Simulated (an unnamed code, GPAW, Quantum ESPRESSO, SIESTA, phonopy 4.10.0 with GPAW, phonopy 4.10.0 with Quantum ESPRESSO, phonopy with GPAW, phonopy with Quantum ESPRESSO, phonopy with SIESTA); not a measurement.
## FeO (Wuestite): zone-centre modes from displaced atoms

Is this structure of FeO (Wuestite) stable at the zone centre, and do the programs agree?

Main program and level: Quantum ESPRESSO 7.5; DFT PBE, scalar-relativistic, plane waves, JTH PAW pseudopotentials, collinear spin (first level).

The database entry behind the starting cell differs from later determinations by our own check (inexact against later determinations), so it need not match the best structure at ambient conditions.

## (1) The starting structure

It takes space group Fm-3m (No. 225, cubic). Conventional cell: a = 4.311 Å, b = 4.311 Å, c = 4.311 Å, α = 90.00°, β = 90.00°, γ = 90.00°. Fe has 6 O at 2.16 Å nearest. Nearest to O lie 6 Fe at 2.16 Å. Farther neighbours and most contacts between anions are not listed.

## (2) A probe with smearing

A cheap run with smearing and empty bands tells whether the crystal has a gap and keeps its moments, which sets the smearing width and the k meshes later on.

This step: DFT PBE, scalar-relativistic, plane waves, PAW; PAW set soft_1 (unnamed code).

The input, input.yaml:

```yaml
crystal:
  lattice:
    - [0.0, 2.1554, 2.1554]
    - [2.1554, 0.0, 2.1554]
    - [2.1554, 2.1554, 0.0]
  atoms:
    - { symbol: Fe, position: [0.0, 0.0, 0.0], spin: 4.0 }
    - { symbol: O, position: [0.5, 0.5, 0.5], spin: 1.0 }
kpoints:
  mp_grid: { grid: [8, 8, 8] }
hamiltonian:
  xc: pbe
  pseudopotentials: { kind: paw, paw: { folder: soft_1 } }
scf:
  occupations: { method: gaussian, width: 0.1 }
output:
  forces: true
  stress: true
  eigenvalues: true
  populations: true
magnetization:
  spin_polarized: true
```

On the command line:

```
$ dft run input.yaml --threads 4 --pin off --max-ram 9216MiB --backend cpu --events-out ev --progress --plain --runs-dir out
```

Numbers of over 12 decimals in the logs are rounded to 6 here.

Output:

```text
Engine: dft, aarch64-unknown-linux-gnu
Pseudopotentials: kind: paw
Pseudopotential: Fe, paw, valence charge 16, recommended cutoff 420 eV (normal), soft_1/Fe.paw
Pseudopotential: O, paw, valence charge 6, recommended cutoff 420 eV (normal), soft_1/O.paw
Functional definition: PBE
  parameter kappa = 0.804
  parameter beta = 0.066725
  exchange = pbe_x(kappa = kappa, mu = beta*pi^2/3)
  correlation = pbe_c(beta = beta)
Crystal: 2 atoms, lattice volume = 20.027 Å³
Basis set: ecut = 420 eV, 387 PW (Γ), exchange–correlation on 48×48×48 points (8 copies of the dense FFT grid, shifted against one another)
Bands: 18, of which v1, the nominal top of the filled ones, is band 11 counted from 1 (10 counted from 0)
Symmetry: 48 space group operations
Space group: Fm-3m (ITA 225), of the structure as read, at distance tolerance 2.7e-5 Å
[...]
atom   2  O      0.00000000    -0.00000000     0.00000000
  max |Σ_I F_I| component: 2.08e-29 eV/Å
--- Stress (GPa, compression-positive) ---
       -0.058401       0.000000      -0.000000
       -0.000000      -0.058401      -0.000000
        0.000000      -0.000000      -0.058401
  P = ⅓ Tr σ = -0.0584 GPa (-0.584 kbar)
--- Band table (eV; the first three rows and the last of 58) ---
  k-point 0 ↑: bands = [... 7 lower, 10.6617, 10.6669, 10.6669, 10.6669, 10.8657, 10.8657, 14.5357, 29.7446, ... 3 higher]
  k-point 1 ↑: bands = [... 7 lower, 9.5974, 10.7983, 10.7983, 11.1171, 11.9776, 11.9776, 15.5374, 27.6815, ... 3 higher]
  k-point 2 ↑: bands = [... 7 lower, 8.6703, 11.0715, 11.0715, 11.4425, 13.0847, 13.0847, 17.2131, 25.0356, ... 3 higher]
  k-point 28 ↓: bands = [... 7 lower, 8.9435, 14.4964, 14.4964, 15.3008, 15.6296, 16.3811, 23.2452, 24.2677, ... 3 higher]
--- Löwdin populations: 2 sites ---
  site symbol       q [e]    m [muB]
     0     Fe     14.8606     3.6112
     1      O      7.0099     0.3972
  spilling = 0.005885 (of n_electrons = 22.000000)
[key lines of the parts left out:]
SCF converged after 10 iterations
Magnetization: 4.0024 μB (13.0012 up, 8.9988 down)
Free energy (F): -5047.121502 eV
Fermi energy:    14.555429 eV
```

The job ended after 1.3 s (4 threads of Arm Neoverse V2, shared host; peak memory 0.28 GiB).

Numbers from this step:

- site moments: 3.448, 0.3208 μB
- pressure: -0.05840 GPa
- volume per atom: 10.01 Å³
- gap on the k-mesh: 0 eV

No gap opens on this mesh, so smearing is kept; the start stands at -0.058 GPa.

## (3) Relaxing the cell, Quantum ESPRESSO PBE

A level has its own equilibrium cell, which is sought here; levels that aren't relaxed below take the first one's cell. Plane waves with collinear spin potentials: the basis doesn't move with the atoms and converges with the cutoff.

This step: DFT PBE, scalar-relativistic, plane waves, JTH PAW pseudopotentials, collinear spin (Quantum ESPRESSO 7.5).

The input, relax.py:

```python
import os
import numpy as np
from ase.io import read, write
from ase.calculators.espresso import Espresso, EspressoProfile
from ase.constraints import FixSymmetry
from ase.optimize import BFGS
from ase.filters import FrechetCellFilter

moments = [4.17, 0.38]
def calculator(label):
    return Espresso(profile=EspressoProfile(command='mpirun -n 4 pw.x -nk 4', pseudo_dir=os.path.abspath('pseudo')), directory=label,
                    pseudopotentials={'Fe': 'Fe.upf', 'O': 'O.upf'}, kpts=(16, 16, 16),
                    input_data=dict(ecutwfc=68.0, ecutrho=340.0, occupations='smearing', smearing='fd', degauss=0.00735, conv_thr=1e-10,
                                    mixing_beta=0.4, electron_maxstep=200, tprnfor=True, tstress=True))

atoms = read('POSCAR')
atoms.set_initial_magnetic_moments(moments)
atoms.set_constraint(FixSymmetry(atoms, symprec=1e-3))
atoms.calc = calculator('relax')
opt = BFGS(FrechetCellFilter(atoms), trajectory='relax.traj')
if not opt.run(fmax=0.002, steps=80):
    raise RuntimeError('relaxation not converged')
print('cell', atoms.cell.cellpar().round(4), 'volume per atom', round(atoms.get_volume() / len(atoms), 4))
```

The input, POSCAR:

```
Fe O 
 1.0000000000000000
     0.0000000000000000    2.1554000000000002    2.1554000000000002
     2.1554000000000002    0.0000000000000000    2.1554000000000002
     2.1554000000000002    2.1554000000000002    0.0000000000000000
 Fe  O  
   1   1
Direct
  0.0000000000000000  0.0000000000000000 -0.0000000000000000
  0.5000000000000000  0.5000000000000000  0.5000000000000000
```

On the command line:

```
$ python relax.py
```

Output:

```text
[clock times left out]
Step          Energy          fmax
BFGS:    0    -5046.718864        0.022534
BFGS:    1    -5046.718906        0.013816
BFGS:    2    -5046.718950        0.008009
BFGS:    3    -5046.719011        0.007473
BFGS:    4    -5046.718983        0.001557
cell [ 3.05  3.05  3.05 60.   60.   60.  ] volume per atom 10.0314
```

Little changed from the start: no atom moved by 0.005 Å and no cell edge by 0.1 %.

Numbers from this step:

* volume per atom: 10.03 Å³
* site moments: 3.452, 0.318 μB

The cutoff is raised for this step, since the stress converges more slowly than the forces and a low one would shrink the cell.

## (4) Forces on displaced atoms, Quantum ESPRESSO PBE (own cell)

At the zone centre all cells move alike, so single atoms of the unit cell are moved, by 0.02 Å along the few directions that symmetry leaves unlike.

The input, forces.py:

```python
import os
import numpy as np
from ase.io import read, write
from ase.calculators.espresso import Espresso, EspressoProfile
from glob import glob

moments = [4.17, 0.38]
def calculator(label):
    return Espresso(profile=EspressoProfile(command='mpirun -n 4 pw.x -nk 4', pseudo_dir=os.path.abspath('pseudo')), directory=label,
                    pseudopotentials={'Fe': 'Fe.upf', 'O': 'O.upf'}, kpts=(16, 16, 16),
                    input_data=dict(ecutwfc=50.0, ecutrho=250.0, occupations='smearing', smearing='fd', degauss=0.00735, conv_thr=1e-10,
                                    mixing_beta=0.4, electron_maxstep=200, tprnfor=True, tstress=False))

forces = []
for name in sorted(glob('POSCAR-*')):
    atoms = read(name, format='vasp')
    atoms.set_initial_magnetic_moments(np.repeat(moments, 1))
    atoms.calc = calculator(name.replace('POSCAR', 'disp'))
    forces.append(atoms.get_forces())
    print(name, 'energy', round(atoms.get_potential_energy(), 6), 'eV  largest force', round(float(abs(forces[-1]).max()), 5), 'eV/A', flush=True)
np.save('forces.npy', np.array(forces))
```

The input, POSCAR:

```
Fe O 
 1.0000000000000000
     0.0000000000000000    2.1566892999999991    2.1566892999999991
     2.1566892999999991    0.0000000000000000    2.1566892999999991
     2.1566892999999996    2.1566892999999996    0.0000000000000000
 Fe  O  
   1   1
Direct
  0.0000000000000000  0.0000000000000000 -0.0000000000000000
  0.5000000000000000  0.5000000000000000  0.4999999999999999
```

The input, displace.py:

```python
import phonopy
from phonopy.interface.calculator import read_crystal_structure, write_supercells_with_displacements

cell, info = read_crystal_structure('POSCAR', interface_mode='vasp')
cell.magnetic_moments = [4.17, 0.38]
ph = phonopy.Phonopy(cell, supercell_matrix=[1, 1, 1], primitive_matrix='P')
ph.generate_displacements(distance=0.02)
write_supercells_with_displacements('vasp', ph.supercell, ph.supercells_with_displacements)
ph.save('phonopy_disp.yaml')
print(len(ph.supercells_with_displacements), 'displaced supercells of', len(ph.supercell), 'atoms')
```

On the command line:

```
$ python displace.py
$ python forces.py
```

Output:

```text
POSCAR-001 energy -5046.684963 eV  largest force 0.04678 eV/A
POSCAR-002 energy -5046.684924 eV  largest force 0.0479 eV/A
```

The largest force component is 0.048 eV/Å. The forces are taken at 50 Ry, well under the cutoff of the relaxation, so they carry a larger basis error.

## (5) Force constants by phonopy, Quantum ESPRESSO PBE (own cell)

Forces over shifts give the constants, symmetry fills in the rest, and the drift of the forces is removed so that the acoustic modes vanish at Γ.

The input, phonons.py:

```python
import numpy as np
import phonopy

ph = phonopy.load('phonopy_disp.yaml', produce_fc=False, is_nac=False)
f = np.load('forces.npy')
ph.forces = f - f.mean(axis=1, keepdims=True)
ph.produce_force_constants()
ph.symmetrize_force_constants()
ph.run_qpoints([[0, 0, 0]])
print('THz', np.round(ph.qpoints.frequencies[0], 3))
ph.set_irreps([0, 0, 0], degeneracy_tolerance=0.05)
ph.show_irreps()
```

On the command line:

```
$ python phonons.py
```

Output:

```text
THz [0.    0.    0.    8.111 8.111 8.111]
RuntimeError: Magnetic space group is not supported.
```

Worked out from the results:

* highest optical zone-centre mode (no LO-TO term): 270.5 cm⁻¹
* lowest optical zone-centre mode: 270.5 cm⁻¹

No LO-TO term; unit eigenvectors of the mass-weighted matrix. Modes at Γ, with each element's share of the kinetic energy:

| mode | frequency (cm⁻¹) | Fe % | O % |
| --- | --- | --- | --- |
| 1 | 0.0 | 78 | 22 |
| 2 | 0.0 | 78 | 22 |
| 3 | 0.0 | 78 | 22 |
| 4 | 270.5 | 22 | 78 |
| 5 | 270.5 | 22 | 78 |
| 6 | 270.5 | 22 | 78 |

Displacements in mode 5 (270.5 cm⁻¹), the largest set to 1:
```
Fe1  0.00  0.00 -0.29
O2   0.00  0.00  1.00
```

The lowest optical mode at Γ lies at 271 cm⁻¹.

## (6) The level's own cell, GPAW PBE

A level has its own equilibrium cell, which is sought here; levels that aren't relaxed below take the first one's cell. Plane waves don't move with the atoms and converge with the cutoff; the PAW setups add fixed atomic parts.

This step: DFT PBE, scalar-relativistic, plane waves, GPAW PAW setups, collinear spin (GPAW 26.7.0).

The input, relax.py:

```python
import os
import numpy as np
from ase.io import read, write
from gpaw import GPAW, PW, FermiDirac
from ase.constraints import FixSymmetry
from ase.optimize import BFGS
from ase.filters import FrechetCellFilter

moments = [4.17, 0.38]
def calculator(label):
    return GPAW(mode=PW(850), xc='PBE', kpts={'size': (16, 16, 16), 'gamma': True}, occupations=FermiDirac(0.1),
                convergence={'forces': 1e-4, 'density': 1e-7}, maxiter=200, txt=label + '.txt')

atoms = read('POSCAR')
atoms.set_initial_magnetic_moments(moments)
atoms.set_constraint(FixSymmetry(atoms, symprec=1e-3))
atoms.calc = calculator('relax')
opt = BFGS(FrechetCellFilter(atoms), trajectory='relax.traj')
if not opt.run(fmax=0.002, steps=80):
    raise RuntimeError('relaxation not converged')
print('cell', atoms.cell.cellpar().round(4), 'volume per atom', round(atoms.get_volume() / len(atoms), 4))
```

POSCAR is that of step 4.

On the command line:

```
$ mpirun -n 4 gpaw python relax.py
```

Output:

```text
[clock times left out]
Step          Energy          fmax
BFGS:    0      -15.948299        0.058110
BFGS:    1      -15.948474        0.043310
BFGS:    2      -15.948814        0.000387
cell [ 3.055  3.055  3.055 60.    60.    60.   ] volume per atom 10.0806
cell [ 3.055  3.055  3.055 60.    60.    60.   ] volume per atom 10.0806
cell [ 3.055  3.055  3.055 60.    60.    60.   ] volume per atom 10.0806
cell [ 3.055  3.055  3.055 60.    60.    60.   ] volume per atom 10.0806
```

Relaxation path:

| step | energy less that of the first step (eV) | volume (Å³) |
| --- | --- | --- |
| 1 | 0.0000 | 20.06 |
| 2 | -0.0002 | 20.09 |
| 3 | -0.0005 | 20.16 |

| conventional cell, symmetrised | before | after | change |
| --- | --- | --- | --- |
| a (Å) | 4.313 | 4.320 | +0.2 % |
| b (Å) | 4.313 | 4.320 | +0.2 % |
| c (Å) | 4.313 | 4.320 | +0.2 % |
| volume (Å³/atom) | 10.03 | 10.08 | +0.5 % |

Final coordinates:

```xyz
2
Lattice="0.0000 2.1602 2.1602 2.1602 0.0000 2.1602 2.1602 2.1602 0.0000" Properties=species:S:1:pos:R:3 pbc="T T T"
Fe    0.0000    0.0000    0.0000
O     2.1602    2.1602    2.1602
```

Numbers from this step:

* volume per atom: 10.08 Å³
* site moments: 3.543, 0.234 μB

Its volume is 0.5 % above that of the first level. The cutoff is raised for this step, since the stress converges more slowly than the forces and a low one would shrink the cell.

## (7) Forces on displaced atoms, GPAW PBE (own cell)

The input, forces.py:

```python
import os
import numpy as np
from ase.io import read, write
from gpaw import GPAW, PW, FermiDirac
from glob import glob
from ase.parallel import parprint, world

moments = [4.17, 0.38]
def calculator(label):
    return GPAW(mode=PW(650), xc='PBE', kpts={'size': (16, 16, 16), 'gamma': True}, occupations=FermiDirac(0.1),
                convergence={'forces': 1e-4, 'density': 1e-7}, maxiter=200, txt=label + '.txt')

forces = []
for name in sorted(glob('POSCAR-*')):
    atoms = read(name, format='vasp')
    atoms.set_initial_magnetic_moments(np.repeat(moments, 1))
    atoms.calc = calculator(name.replace('POSCAR', 'disp'))
    forces.append(atoms.get_forces())
    parprint(name, 'energy', round(atoms.get_potential_energy(), 6), 'eV  largest force', round(float(abs(forces[-1]).max()), 5), 'eV/A', flush=True)
if world.rank == 0:
    np.save('forces.npy', np.array(forces))
```

The input, POSCAR:

```
Fe O 
 1.0000000000000000
     0.0000000000000000    2.1602069999999998    2.1602069999999984
     2.1602069999999989    0.0000000000000000    2.1602069999999989
     2.1602069999999989    2.1602069999999998    0.0000000000000000
 Fe  O  
   1   1
Direct
  0.0000000000000000  0.0000000000000000 -0.0000000000000000
  0.5000000000000000  0.5000000000000000  0.5000000000000000
```

displace.py is that of step 4.

On the command line:

```
$ python displace.py
$ mpirun -n 4 gpaw python forces.py
```

Output:

```text
POSCAR-001 energy -15.862294 eV  largest force 0.04424 eV/A
POSCAR-002 energy -15.862291 eV  largest force 0.04437 eV/A
```

Worked out from the results:

```
net force left over, by displaced cell : 0, 1.30e-4 eV/Å
```

The largest force component is 0.044 eV/Å. The forces are taken at 650 eV, well under the cutoff of the relaxation, so they carry a larger basis error.

## (8) Force constants by phonopy, GPAW PBE (own cell)

phonons.py is that of step 5.

On the command line:

```
$ python phonons.py
```

Output:

```text
THz [0.    0.    0.    7.843 7.843 7.843]
RuntimeError: Magnetic space group is not supported.
```

Numbers from this step:

```yaml
highest_optical_zone_centre_mode_no_lo_to_term: 261.6 cm⁻¹
lowest_optical_zone_centre_mode: 261.6 cm⁻¹
```

No LO-TO term; unit eigenvectors of the mass-weighted matrix. Modes at Γ, with each element's share of the kinetic energy:

| mode | frequency (cm⁻¹) | Fe % | O % |
| --- | --- | --- | --- |
| 1 | 0.0 | 78 | 22 |
| 2 | 0.0 | 78 | 22 |
| 3 | 0.0 | 78 | 22 |
| 4 | 261.6 | 22 | 78 |
| 5 | 261.6 | 22 | 78 |
| 6 | 261.6 | 22 | 78 |

The highest optical mode goes from 271 cm⁻¹ in the first level to 262 cm⁻¹, in a cell 0.5 % larger, which alone would push it that way.

## (9) Side by side: Quantum ESPRESSO PBE JTH PAW 50 (own cell) and GPAW PBE 650 (own cell)

Modes are matched by rank at each shared wavevector, so modes of unlike symmetry can be paired where their order differs.

Worked out from the results:

- root-mean-square difference: 8.92 cm⁻¹
- largest difference: 8.92 cm⁻¹

Mode numbers are those of the first run; the acoustic modes at Γ are left out. Frequencies side by side, by row:

| q (reciprocal lattice) | mode | Quantum ESPRESSO PBE JTH PAW 50 (own cell) (cm⁻¹) | GPAW PBE 650 (own cell) (cm⁻¹) |
| --- | --- | --- | --- |
| 0 0 0 | 4 | 270.5 | 261.6 |
| 0 0 0 | 5 | 270.5 | 261.6 |
| 0 0 0 | 6 | 270.5 | 261.6 |

The largest difference on the solved modes is 8.9 cm⁻¹, 3.3 % of the first level's highest frequency, between 271 and 262 cm⁻¹ as paired by rank.

## (10) Relaxing the cell, SIESTA PBE DZP

A level has its own equilibrium cell, which is sought here; levels that aren't relaxed below take the first one's cell. Strictly confined atomic orbitals (DZP) keep the basis small; forces then carry an error of the basis and a ripple from the real-space grid.

This step: DFT PBE, numerical atomic orbitals (DZP), PseudoDojo norm-conserving pseudopotentials converted to PSML, collinear spin (SIESTA 5.4.2).

The input, relax.py:

```python
import os
import numpy as np
from ase.io import read, write
from ase.units import Rydberg
from ase.calculators.siesta import Siesta
from ase.calculators.siesta.parameters import Species
from ase.constraints import FixSymmetry
from ase.optimize import BFGS
from ase.filters import FrechetCellFilter

moments = [4.17, 0.38]
def calculator(label):
    return Siesta(label='siesta', directory=label, command='mpirun -n 4 siesta < PREFIX.fdf > PREFIX.out', xc='PBE', basis_set='DZP',
                  energy_shift=0.005 * Rydberg, mesh_cutoff=800 * Rydberg, spin='collinear', pseudo_path=os.path.abspath('pseudo'), symlink_pseudos=True,
                  species=[Species(symbol=e, basis_set='DZP', pseudopotential=e + '.psml') for e in ['Fe', 'O']],
                  fdf_arguments={'kgrid.MonkhorstPack': ['16 0 0 0.0', '0 16 0 0.0', '0 0 16 0.0'], 'SCF.DM.Tolerance': 1e-6, 'MaxSCFIterations': 200, 'SCF.MustConverge': True,
                                 'ElectronicTemperature': '0.1 eV', 'SCF.Mixer.Weight': 0.2, 'SCF.Mixer.History': 8, 'Diag.ParallelOverK': True,
                                 'Grid.CellSampling': ['0.5 0.5 0.0', '0.5 0.0 0.5', '0.0 0.5 0.5']})

atoms = read('POSCAR')
atoms.set_initial_magnetic_moments(moments)
atoms.set_constraint(FixSymmetry(atoms, symprec=1e-3))
atoms.calc = calculator('relax')
opt = BFGS(FrechetCellFilter(atoms), trajectory='relax.traj')
if not opt.run(fmax=0.002, steps=80):
    raise RuntimeError('relaxation not converged')
print('cell', atoms.cell.cellpar().round(4), 'volume per atom', round(atoms.get_volume() / len(atoms), 4))
```

The input, POSCAR:

```
Fe O 
 1.0000000000000000
     0.0000000000000000    2.1566892999999991    2.1566892999999991
     2.1566892999999991    0.0000000000000000    2.1566892999999991
     2.1566892999999996    2.1566892999999996    0.0000000000000000
 Fe  O  
   1   1
Direct
  0.0000000000000000  0.0000000000000000 -0.0000000000000000
  0.5000000000000000  0.5000000000000000  0.4999999999999999
```

On the command line:

```
$ python relax.py
```

Output:

```text
[clock times left out]
Step          Energy          fmax
BFGS:    0    -3859.626572        0.017213
BFGS:    1    -3859.626584        0.014328
BFGS:    2    -3859.626606        0.001829
cell [ 3.0523  3.0523  3.0523 60.     60.     60.    ] volume per atom 10.0535
```

Hardly anything moved in the relaxation; the energy changed by under 0.2 meV an atom.

Worked out from the results:

| Quantity | Value |
| --- | --- |
| volume per atom | 10.05 Å³ |

Its volume is 0.2 % above that of the first level.

[end of part 1 of 2]

[Host names and launcher messages were left out of these logs when they were recorded.]

[Logs are printed without paths, hosts, clocks, repeated set-up lines and the standing remarks that a program may print on its own settings, such as how far it seeks lower states.]

[Hosts, paths, dates, database ids (printed as entryN), source tags and the programs' standing remarks are cut or masked in the printed files.]
